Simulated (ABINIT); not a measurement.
A series of runs on MoS2 (P6_3/mmc).

The database entry behind the starting cell differs from later determinations by our own check (about 0.3 % long), so it need not match the best structure at ambient conditions.

```
Mo S
1.0
     3.16900    0.00000    0.00000
    -1.58450    2.74443    0.00000
     0.00000    0.00000   12.32400
Mo S
2 4
Direct
  0.33333 0.66667 0.25000
  0.66667 0.33333 0.75000
  0.33333 0.66667 0.62300
  0.66667 0.33333 0.12300
  0.33333 0.66667 0.87700
  0.66667 0.33333 0.37700
```

The cell and positions come from the Crystallography Open Database and are kept as given unless a step says otherwise.

Binding of the lowest exciton below the direct gap on several meshes. The term is the screened Coulomb energy of one cell of the mesh. Program: ABINIT 10.8.3.

```tsv
run	mesh cell's Coulomb term (eV)	binding (eV)
15×15×4	0.05151	0.054
12×12×4	0.05977	0.061
9×9×2	0.09123	0.094
6×6×2	0.1195	0.122
3×3×1	0.2391	0.285
```

**Question.** Fit the values against the mesh cell's Coulomb term by a straight line and predict the withheld run, 9×9×4 (mesh cell's Coulomb term = 0.07241). How good is the prediction?

Least squares: the means are x = 0.1122 and y = 0.123 eV; Σ(x − x̄)(y − ȳ) = 0.02861 and Σ(x − x̄)² = 0.02303, so the slope is 1.242.

binding: -0.016 +1.2424 x eV, with an r.m.s. residual of 0.006 eV. It predicts 0.074 eV; the run gave 0.070 eV, a miss of −0.004 eV, 2 % of the range of the series. The prediction is good.

The binding follows the mesh's own term while the mesh is too coarse to resolve the exciton, and levels off only beyond that, so no converged binding can be read from this line.

Limits: not at the basis limit; no spin-orbit coupling; coarse k mesh.

Wall times in the study that this comes from, which may hold more runs than are used here (ABINIT, PBE, MoS2, 6 atoms, cutoff 36 Ha), on shared hosts:

| run | k-mesh | bands | empty bands | screening cutoff | hardware | wall time |
| --- | --- | --- | --- | --- | --- | --- |
| SCF | 6×6×2 | – | – | – | 8 MPI ranks of Intel Xeon 6975P-C (Granite Rapids) | 51 s |
| states at fixed density | 3×3×1 | 167 | – | – | 3 MPI ranks × 2 threads of Intel Xeon 6975P-C (Granite Rapids) | 73 s |
| BSE | 3×3×1 | 28 | 2 | 3 Ha | 8 MPI ranks of Intel Xeon 6975P-C (Granite Rapids) | 4.8 s |
| states at fixed density | 6×6×2 | 38 | – | – | 8 MPI ranks of Intel Xeon 6975P-C (Granite Rapids) | 19 s |
| BSE | 6×6×2 | 28 | 2 | 3 Ha | 8 MPI ranks of Intel Xeon 6975P-C (Granite Rapids) | 9.9 s |
| states at fixed density | 9×9×2 | 38 | – | – | 8 MPI ranks of Intel Xeon 6975P-C (Granite Rapids) | 31 s |
| BSE | 9×9×2 | 28 | 2 | 3 Ha | 8 MPI ranks of Intel Xeon 6975P-C (Granite Rapids) | 19 s |
| states at fixed density | 9×9×4 | 38 | – | – | 8 MPI ranks of Intel Xeon 6975P-C (Granite Rapids) | 47 s |
| BSE | 9×9×4 | 28 | 2 | 3 Ha | 8 MPI ranks of Intel Xeon 6975P-C (Granite Rapids) | 50 s |
| states at fixed density | 12×12×4 | 38 | – | – | 8 MPI ranks of Intel Xeon 6975P-C (Granite Rapids) | 71 s |
| BSE | 12×12×4 | 28 | 2 | 3 Ha | 8 MPI ranks of Intel Xeon 6975P-C (Granite Rapids) | 3.2 min |
| states at fixed density | 15×15×4 | 38 | – | – | 8 MPI ranks of Intel Xeon 6975P-C (Granite Rapids) | 97 s |
| BSE | 15×15×4 | 28 | 2 | 3 Ha | 8 MPI ranks of Intel Xeon 6975P-C (Granite Rapids) | 9.1 min |

Each time is that of one step. Some steps read the files of earlier runs, which need not all be listed here.

[Paths, hosts, dates, memory and timing lines, banners, echoed tables and standing remarks are left out of the program output.]

[Logs are printed without paths, hosts, clocks, repeated set-up lines and the standing remarks that a program may print on its own settings, such as how far it seeks lower states.]

[Runs of the session that timed out or met a known fault of the program may be left out.]

[Hosts, paths, dates, database ids (printed as entryN), source tags and the programs' standing remarks are cut or masked in the printed files.]

[G0W0 gaps are taken among the corrected bands and points alone; a level outside them can change the order at an edge.]

[Where the unnamed code stands beside ABINIT at settings called matched, ABINIT's density can come from a denser mesh and the files from another edition; pairs whose starting gaps differed by over 0.03 eV were left out, so agreement reads better than it is.]
